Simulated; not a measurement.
## Charge trapping in glassy 65SiO2-32ZnO-3Sc2O3 (mol %) (495 atoms)

Does an extra electron or hole in glassy 65SiO2-32ZnO-3Sc2O3 (mol %) (495 atoms) stay spread out, or do the atoms trap it?

Calculated with an electronic-structure code; Kohn-Sham DFT, PBE, PAW (set soft_2), plane waves.

## Step 1: The starting structure

The cell holds 495 atoms: 118 Si, 58 Zn, 10 Sc and 309 O. Its edges and angles: a = 18.785 Å, b = 18.785 Å, c = 18.785 Å, α = 90.0°, β = 90.0°, γ = 90.0°. 495 atoms (118 Si, 58 Zn, 10 Sc, 309 O) placed at random at 2.92 g/cm³, melted at 4000 K for 10 ps at fixed volume with the Morse and Coulomb pair potential with partial charges (Pedone, Malavasi, Menziani, Cormack and Segre, J. Phys. Chem. B 110, 11780 (2006)). Quenched from 4000 K to 300 K at 200 K/ps and fixed volume, held 10 ps at zero pressure.

What the set-up can't give: The quench rate of 200 K/ps far exceeds what a furnace or splat quench reaches, so expect more defects and frozen-in strain than in a real sample. The starting topology of bonds comes from the classical model, and needn't be the one that DFT or experiment would give. Sampling is at Γ alone, for a cell whose shortest periodic width is 19 Å.

## Step 2: Single point at the start

A single point comes first, to see the forces before anything moves.

The input, input.yaml:

```yaml
crystal:
  lattice:
    - [18.78538, 0.0, 0.0]
    - [0.0, 18.78538, 0.0]
    - [0.0, 0.0, 18.78538]
  atoms:
    - { symbol: Si, position: [0.59966, 0.64456, 0.09744] }
    - { symbol: Si, position: [0.40407, 0.76521, 0.48827] }
    - { symbol: Si, position: [0.93004, 0.98286, 0.89959] }
    - { symbol: Si, position: [0.14056, 0.97257, 0.33352] }
    - { symbol: Si, position: [0.94174, 0.08358, 0.67036] }
    - { symbol: Si, position: [0.16448, 0.77706, 0.30292] }
    - { symbol: Si, position: [0.84033, 0.43647, 0.3976] }
    - { symbol: Si, position: [0.90242, 0.07669, 0.38788] }
    - { symbol: Si, position: [0.71688, 0.76546, 0.09955] }
    - { symbol: Si, position: [0.4929, 0.66847, 0.2246] }
    - { symbol: Si, position: [0.61494, 0.74394, 0.68602] }
    - { symbol: Si, position: [0.92446, 0.85036, 0.81308] }
    - { symbol: Si, position: [0.38306, 0.98607, 0.45282] }
    - { symbol: Si, position: [0.70009, 0.50631, 0.2543] }
    - { symbol: Si, position: [0.72319, 0.62164, 0.85923] }
    - { symbol: Si, position: [0.48245, 0.26365, 0.51802] }
    - { symbol: Si, position: [0.80847, 0.87404, 0.4804] }
    - { symbol: Si, position: [0.77625, 0.34505, 0.92257] }
    - { symbol: Si, position: [0.29257, 0.47357, 0.55073] }
    - { symbol: Si, position: [0.48528, 0.54318, 0.71384] }
    - { symbol: Si, position: [0.89247, 0.90742, 0.03937] }
    - { symbol: Si, position: [0.5422, 0.38947, 0.41556] }
    - { symbol: Si, position: [0.51164, 0.92443, 0.82592] }
    - { symbol: Si, position: [0.01499, 0.4444, 0.22733] }
    - { symbol: Si, position: [0.53714, 0.15829, 0.61617] }
    - { symbol: Si, position: [0.30676, 0.18681, 0.75181] }
    - { symbol: Si, position: [0.28533, 0.56867, 0.69309] }
    - { symbol: Si, position: [0.20056, 0.63325, 0.2196] }
    - { symbol: Si, position: [0.53076, 0.11006, 0.18382] }
    - { symbol: Si, position: [0.3777, 0.90104, 0.93472] }
    - { symbol: Si, position: [0.33127, 0.48766, 0.00195] }
    - { symbol: Si, position: [0.42009, 0.41378, 0.63962] }
    [... 457 atom lines left out ...]
    - { symbol: O, position: [0.05856, 0.22878, 0.37615] }
    - { symbol: O, position: [0.38824, 0.70916, 0.5506] }
    - { symbol: O, position: [0.86355, 0.55861, 0.65124] }
    - { symbol: O, position: [0.03741, 0.19291, 0.76471] }
    - { symbol: O, position: [0.95994, 0.89754, 0.21425] }
    - { symbol: O, position: [0.85006, 0.35341, 0.70621] }
kpoints:
  mp_grid: { grid: [1, 1, 1] }
hamiltonian:
  xc: pbe
scf:
  occupations: { method: fixed }
output:
  forces: true
```

Command:

```bash
> dft run input.yaml --threads 32 --pin off --max-ram 92160MiB --backend cuda --events-out ev --progress --plain --runs-dir out --max-vram 78GiB
```

Numbers of over 12 decimals in the logs are rounded to 6 here.

The program printed:

```text
Engine: dft, aarch64-unknown-linux-gnu
Pseudopotentials: kind: paw
Pseudopotential: Si, paw, valence charge 4, recommended cutoff 420 eV (normal), Si.paw
Pseudopotential: Zn, paw, valence charge 12, recommended cutoff 420 eV (normal), Zn.paw
Pseudopotential: Sc, paw, valence charge 11, recommended cutoff 420 eV (normal), Sc.paw
Pseudopotential: O, paw, valence charge 6, recommended cutoff 420 eV (normal), O.paw
Functional definition: PBE
  parameter kappa = 0.804
  parameter beta = 0.066725
  exchange = pbe_x(kappa = kappa, mu = beta*pi^2/3)
  correlation = pbe_c(beta = beta)
device memory: the entry about to start is reckoned to put 29.8 GiB on a device that reports 169.0 GiB free (of which the cap on the GPU budget leaves the run 78.0 GiB)
GPU FFT provider: cuFFT
GPU libraries: cuBLAS 13.8.1, cuFFT 12.4.0, cuSOLVER 12.3.2
GPU matrix products: emulated (plane waves: as basis.precision tells), large ones in fixed point in workspaces of 1.00 GiB
Crystal: 495 atoms, lattice volume = 6629.182 Å³
Basis set: ecut = 420 eV, 129475 PW (Γ), exchange–correlation on 256×256×256 points (8 copies of the dense FFT grid, shifted against one another)
Bands: 2061, of which v1, the nominal top of the filled ones, is band 1566 counted from 1 (1565 counted from 0)
Symmetry: 1 space group operations
Space group: P1 (ITA 1), of the structure as read, at distance tolerance 1.9e-4 Å
k-points: 1
Non-local potential: Si, projectors of the file, l = 0: 2, l = 1: 2, l = 2: 2
Non-local potential: Zn, projectors of the file, l = 0: 2, l = 1: 2, l = 2: 3, l = 3: 1
Non-local potential: Sc, projectors of the file, l = 0: 3, l = 1: 2, l = 2: 3, l = 3: 1
Non-local potential: O, projectors of the file, l = 0: 2, l = 1: 2, l = 2: 1
PAW form: soft (Blöchl's): semilocal exchange-correlation on the pseudo side does not see the compensation charge
PAW one-centre angular grid: Si, 110 points (default); XC on 64 Gauss nodes
PAW one-centre angular grid: Zn, 590 points (default); XC on 64 Gauss nodes
PAW one-centre angular grid: Sc, 590 points (default); XC on 64 Gauss nodes
PAW one-centre angular grid: O, 110 points (default); XC on 64 Gauss nodes
Initial density: superposition of atomic densities (neutral atoms: chi_scale 0, normalization atom), corrected by the library's trained network
Initial wavefunctions: pseudopotential atomic-orbital guess
GPU buffer pool allocated for 2097152 grid points (all kernels)
GPU transforms: local potential and band sums: pruned to the plane-wave sphere, on 125×125×125
Functional: x = pbe(κ = 0.804, μ = 0.219515), c = pbe(β = 0.066725)
SCF iter   1: F=—  HF=-464600.661273 eV  |F-HF|=—  |Δ(HF+E_count)|=         —  Δρ=2.68e-3  dr2=9.43e-1  ethr=1.77e-3  ⟨swp⟩=6.0  Hψ=7724  notcnv=0  defer=490
preconditioner: auto → Resta (q_TF=auto, 2.408 Å⁻¹)  ε∞=3.9  [insulator: Δε(μ)=1.844 eV  Ē_g=14.888 eV  n_scr=1550 (ndim 8)  ℏωp=25.3 eV  f_vac=0.164  ε∞_Penn≈3.9]
SCF iter   2: F=—  HF=-464600.334152 eV  |F-HF|=—  |Δ(HF+E_count)|=   3.27e-1  Δρ=1.38e-3  dr2=2.70e-1  ethr=3.01e-5  ⟨swp⟩=4.0  Hψ=3458  notcnv=0  defer=493
SCF iter   3: F=—  HF=-464600.305373 eV  |F-HF|=—  |Δ(HF+E_count)|=   2.88e-2  Δρ=7.68e-4  dr2=7.75e-2  ethr=8.63e-6  ⟨swp⟩=4.0  Hψ=2832  notcnv=0  defer=493
SCF iter   4: F=—  HF=-464600.282769 eV  |F-HF|=—  |Δ(HF+E_count)|=   2.26e-2  Δρ=3.06e-4  dr2=8.20e-3  ethr=2.47e-6  ⟨swp⟩=3.0  Hψ=2878  notcnv=0  defer=493
SCF iter   5: F=—  HF=-464600.281995 eV  |F-HF|=—  |Δ(HF+E_count)|=   7.74e-4  Δρ=1.88e-4  dr2=2.46e-3  ethr=2.62e-7  ⟨swp⟩=2.0  Hψ=3341  notcnv=0  defer=493
SCF iter   6: F=—  HF=-464600.281723 eV  |F-HF|=—  |Δ(HF+E_count)|=   2.72e-4  Δρ=6.63e-5  dr2=3.06e-4  ethr=7.86e-8  ⟨swp⟩=2.0  Hψ=2826  notcnv=0  defer=493
SCF iter   7: F=—  HF=-464600.277765 eV  |F-HF|=—  |Δ(HF+E_count)|=   3.96e-3  Δρ=3.26e-5  dr2=7.78e-5  ethr=9.78e-9  ⟨swp⟩=2.0  Hψ=3135  notcnv=0  defer=492
SCF iter   8: F=—  HF=-464600.277774 eV  |F-HF|=—  |Δ(HF+E_count)|=   9.02e-6  Δρ=1.41e-5  dr2=1.80e-5  ethr=2.48e-9  ⟨swp⟩=2.0  Hψ=3126  notcnv=0  defer=492
SCF iter   9: F=—  HF=-464600.277776 eV  |F-HF|=—  |Δ(HF+E_count)|=   2.14e-6  Δρ=8.00e-6  dr2=4.30e-6  ethr=5.73e-10  ⟨swp⟩=2.0  Hψ=3126  notcnv=0  defer=492
SCF iter  10: F=-464600.277775 eV  HF=-464600.277775 eV  |F-HF|=2.85e-7  |Δ(HF+E_count)|=   7.50e-7  Δρ=2.83e-6  dr2=6.64e-7  ethr=3.19e-11  ⟨swp⟩=2.0  Hψ=5961  notcnv=0
SCF 1 converged in 10 iterations: F = -464600.277775 eV  dr2 = 6.64e-7
  greatest PAW one-centre occupation: 0.998 electrons in one spin orbital (limit 2), on the Sc atom at site 177 (counted from 0), in its partial waves of l = 0
SCF converged after 10 iterations
Free energy (F): -464600.277775 eV
Harris-Foulkes:  -464600.277775 eV  (|F-HF|=2.85e-7)
Internal energy: -464600.277775 eV  (E = F + TS)
E sigma→0 (E₀):  -464600.277775 eV
Fermi energy:    5.038521 eV
--- Per-component energies (eV) ---
  E_band       = -11473.669287
  E_kinetic    = 70565.753991
  E_local      = -321312.486157  (includes V_loc(G=0)·N_el)
  E_nonlocal   = 54521.461975
  E_hartree    = 130102.519813
  E_xc         = -38437.278111
  E_vxc        = -39091.446325  (∫ρ·V_xc dr)
  E_paw        = -225523.277483  (= ΣΔE_a)
  E_vpaw       = -36362.786075  (= ΣTr[D̂ρ^β])
  E_aug_tail   = 0.765996  (compensation charges beyond the density's cutoff)
  E_ewald      = -134517.737798
  E_smearing   = -0.000000  (= −TS)
  E_closure    = -0.000000  (closes the sum)
  Σ components = -464600.277775   (vs F -464600.277775, Δ=0.00e0)
--- Forces (eV/Å), atoms counted from 1 ---
[... 495 lines of forces left out ...]
  max |Σ_I F_I| component: 2.91e-4 eV/Å
```

Wall time 4.8 s (1 × NVIDIA GB200 with 32 threads of Arm Neoverse V2, shared host); peak memory 1.8 GiB; 14 s of CPU time.

In the SCF lines HF is the Harris–Foulkes energy and dr2 the Hartree energy of the density residual, in eV; the loop may stop once dr2 is under the threshold and the program's other checks hold. Hψ counts applications of the Hamiltonian.

That memory is the host's; the program planned 29.8 GiB on the GPU.

The r.m.s. force at the start is 1.4 eV/Å.

## Step 3: Relaxation

The atoms are relaxed in the fixed cell, aiming at the force tolerance of the input.

The input, input.yaml:

```yaml
crystal:
  lattice:
    - [18.78538, 0.0, 0.0]
    - [0.0, 18.78538, 0.0]
    - [0.0, 0.0, 18.78538]
  atoms:
    [... the 495 atom lines of step 2 ...]
kpoints:
  mp_grid: { grid: [1, 1, 1] }
hamiltonian:
  xc: pbe
scf:
  occupations: { method: fixed }
output:
  forces: true
relax:
  f_tol: 0.05
  max_steps: 120
```

The program printed:

```text
The last accepted step is kept in <dir> (removed where the run ends without a failure and the disk answers)
Engine: dft, aarch64-unknown-linux-gnu
Pseudopotentials: kind: paw
Pseudopotential: Si, paw, valence charge 4, recommended cutoff 420 eV (normal), Si.paw
Pseudopotential: Zn, paw, valence charge 12, recommended cutoff 420 eV (normal), Zn.paw
Pseudopotential: Sc, paw, valence charge 11, recommended cutoff 420 eV (normal), Sc.paw
Pseudopotential: O, paw, valence charge 6, recommended cutoff 420 eV (normal), O.paw
[...]
Crystal: 495 atoms, lattice volume = 6629.182 Å³
Basis set: ecut = 420 eV, 129475 PW (Γ), exchange–correlation on 256×256×256 points (8 copies of the dense FFT grid, shifted against one another)
Bands: 2061, of which v1, the nominal top of the filled ones, is band 1566 counted from 1 (1565 counted from 0)
Symmetry: 1 space group operations
Space group: P1 (ITA 1), of the structure as read, at distance tolerance 1.9e-4 Å
k-points: 1
[... 9 lines on functional and potentials left out ...]
Initial density: superposition of atomic densities (neutral atoms: chi_scale 0, normalization atom), corrected by the library's trained network
Initial wavefunctions: pseudopotential atomic-orbital guess
[...]
Functional: x = pbe(κ = 0.804, μ = 0.219515), c = pbe(β = 0.066725)
SCF iter   1: F=—  HF=-464600.661242 eV  |F-HF|=—  |Δ(HF+E_count)|=         —  Δρ=2.68e-3  dr2=9.43e-1  ethr=1.77e-3  ⟨swp⟩=6.0  Hψ=7724  notcnv=0  defer=490
preconditioner: auto → Resta (q_TF=auto, 2.408 Å⁻¹)  ε∞=3.9  [insulator: Δε(μ)=1.844 eV  Ē_g=14.888 eV  n_scr=1550 (ndim 8)  ℏωp=25.3 eV  f_vac=0.164  ε∞_Penn≈3.9]
SCF iter   2: F=—  HF=-464600.334141 eV  |F-HF|=—  |Δ(HF+E_count)|=   3.27e-1  Δρ=1.38e-3  dr2=2.70e-1  ethr=3.01e-5  ⟨swp⟩=4.0  Hψ=3458  notcnv=0  defer=493
[...]
SCF iter   8: F=-464600.277769 eV  HF=-464600.277774 eV  |F-HF|=5.08e-6  |Δ(HF+E_count)|=   8.77e-6  Δρ=1.40e-5  dr2=1.78e-5  ethr=2.00e-9  ⟨swp⟩=3.0  Hψ=4919  notcnv=0
SCF 1 converged in 8 iterations: F = -464600.277769 eV  dr2 = 1.78e-5
[... from here on, the SCF cycles and remarks between the steps are left out, and one step in 5 is shown ...]
relax step   1: F+E_penalty+E_count = -464600.27776867 eV  Δ(F+E_penalty+E_count) = +0.000e0 eV  max|allowed force component| = 5.253e0 eV/Å  Δτ_max = 0.0000 Å  (8 SCF iters, dr2 threshold 6.25e-5 eV, accepted)
relax step   2: F+E_penalty+E_count = -464621.04850521 eV  Δ(F+E_penalty+E_count) = -2.077e1 eV  max|allowed force component| = 3.408e0 eV/Å  Δτ_max = 0.1638 Å  (8 SCF iters, dr2 threshold 1.00e-4 eV, accepted)
relax step  11: F+E_penalty+E_count = -464641.89583673 eV  Δ(F+E_penalty+E_count) = -1.825e-1 eV  max|allowed force component| = 3.901e-1 eV/Å  Δτ_max = 0.1956 Å  (7 SCF iters, dr2 threshold 1.00e-4 eV, accepted)
relax step  20: F+E_penalty+E_count = -464642.74925582 eV  Δ(F+E_penalty+E_count) = -3.317e-2 eV  max|allowed force component| = 1.195e-1 eV/Å  Δτ_max = 0.0592 Å  (6 SCF iters, dr2 threshold 3.33e-5 eV, accepted)
relax step  25: F+E_penalty+E_count = -464642.83699771 eV  Δ(F+E_penalty+E_count) = -2.495e-2 eV  max|allowed force component| = 2.173e-1 eV/Å  Δτ_max = 0.1526 Å  (7 SCF iters, dr2 threshold 1.76e-5 eV, accepted)
relax step  30: F+E_penalty+E_count = -464643.00402983 eV  Δ(F+E_penalty+E_count) = -3.898e-2 eV  max|allowed force component| = 2.382e-1 eV/Å  Δτ_max = 0.0809 Å  (6 SCF iters, dr2 threshold 7.53e-5 eV, accepted)
relax step  34: F+E_penalty+E_count = -464643.18697501 eV  Δ(F+E_penalty+E_count) = -9.307e-2 eV  max|allowed force component| = 3.132e-1 eV/Å  Δτ_max = 0.2000 Å  (7 SCF iters, dr2 threshold 9.67e-5 eV, accepted)
[...]
Step cancelled. What follows is not a result of the run: it is the report of the last solve that finished, which converged after 7 SCF iterations.
Free energy (F): -464643.186975 eV
Harris-Foulkes:  -464643.186983 eV  (|F-HF|=8.32e-6)
Internal energy: -464643.186975 eV  (E = F + TS)
E sigma→0 (E₀):  -464643.186975 eV
Fermi energy:    4.408979 eV
--- Per-component energies (eV) ---
  E_band       = -11294.619183
  E_kinetic    = 70338.800977
  E_local      = -317830.530839  (includes V_loc(G=0)·N_el)
  E_nonlocal   = 54415.883252
  E_hartree    = 128546.482263
  E_xc         = -38408.044629
  E_vxc        = -39055.005845  (∫ρ·V_xc dr)
  E_paw        = -225439.581387  (= ΣΔE_a)
  E_vpaw       = -36257.428721  (= ΣTr[D̂ρ^β])
  E_aug_tail   = 0.760462  (compensation charges beyond the density's cutoff)
  E_ewald      = -136266.957075
  E_smearing   = -0.000000  (= −TS)
  E_closure    = -0.000000  (closes the sum)
  Σ components = -464643.186975   (vs F -464643.186975, Δ=0.00e0)
--- Forces (eV/Å), atoms counted from 1 ---
[... 495 lines of forces left out ...]
  max |Σ_I F_I| component: 1.44e-3 eV/Å
End of that report.
this run last wrote the structure of step 34 to <dir>
Error: SIGINT received: cancelled by the caller after 1 completed SCF iterations
```

Run time: 2.3 min. Hardware: 1 × NVIDIA GB200 with 32 threads; peak memory 1.9 GiB.

The relaxation was stopped at its limit after 34 steps, 42.9 eV below its start, with a largest force component of 0.31 eV/Å.

(Part 1 of 3 ends here.)

[Logs are printed without paths, hosts, clocks, repeated set-up lines and the standing remarks that a program may print on its own settings, such as how far it seeks lower states.]

[Hosts, paths, dates, database ids (printed as entryN), source tags and the programs' standing remarks are cut or masked in the printed files.]
